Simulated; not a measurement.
Rows from a G0W0 calculation on GeAs (layers cut from the bulk crystal) (G0W0 on PBE, plane waves, PAW; PAW set soft_1; 4×2×1 mesh, 155 empty bands, screening to 13.5 eV, PAW set soft_1 files), in eV. Spin-orbit coupling is left out.

| row | k | band | start | Σx | Σc at the solution | Vxc |
| --- | --- | --- | --- | --- | --- | --- |
| A | Γ | c2 | -3.637 | -8.293 | -2.708 | -11.899 |
| B | Γ | c1 | -3.651 | -9.191 | -2.717 | -12.948 |
| C | (0.000, -0.500, 0.000) | v1 | -5.130 | -15.441 | 1.672 | -14.121 |
| D | (0.000, -0.500, 0.000) | c2 | -3.563 | -9.146 | -2.629 | -12.788 |
| E | (0.000, -0.500, 0.000) | c1 | -3.615 | -9.325 | -2.557 | -12.881 |
| F | Γ | v1 | -5.453 | -14.487 | 1.710 | -12.953 |

Give the quasiparticle energies and the shift of each level.

The quasiparticle equation reads E = start + Σx + Σc(E) − Vxc.

| row | E (eV) | shift (eV) |
| --- | --- | --- |
| A | -2.740 | +0.897 |
| B | -2.612 | +1.040 |
| C | -4.777 | +0.353 |
| D | -2.549 | +1.014 |
| E | -2.615 | +0.999 |
| F | -5.276 | +0.176 |

The gap over the computed points goes from 1.48 eV to 2.04 eV.

Limits: not at the basis limit; coarse mesh for a sheet; no spin-orbit coupling.

The run (G0W0, PBE, GeAs, 12 atoms, k-mesh 4×2×1, cutoff 420 eV, 155 empty bands, screening cutoff 13.5 eV, contour deformation) took 2.6 min on 4 threads of Intel Xeon Platinum 8488C (Sapphire Rapids), shared host.

[Runs of the session that timed out or met a known fault of the program may be left out.]

[Cells called generated may have been cut or substituted from an entry of the Crystallography Open Database or the Materials Project.]

[Hosts, paths, dates, database ids (printed as entryN), source tags and the programs' standing remarks are cut or masked in the printed files.]
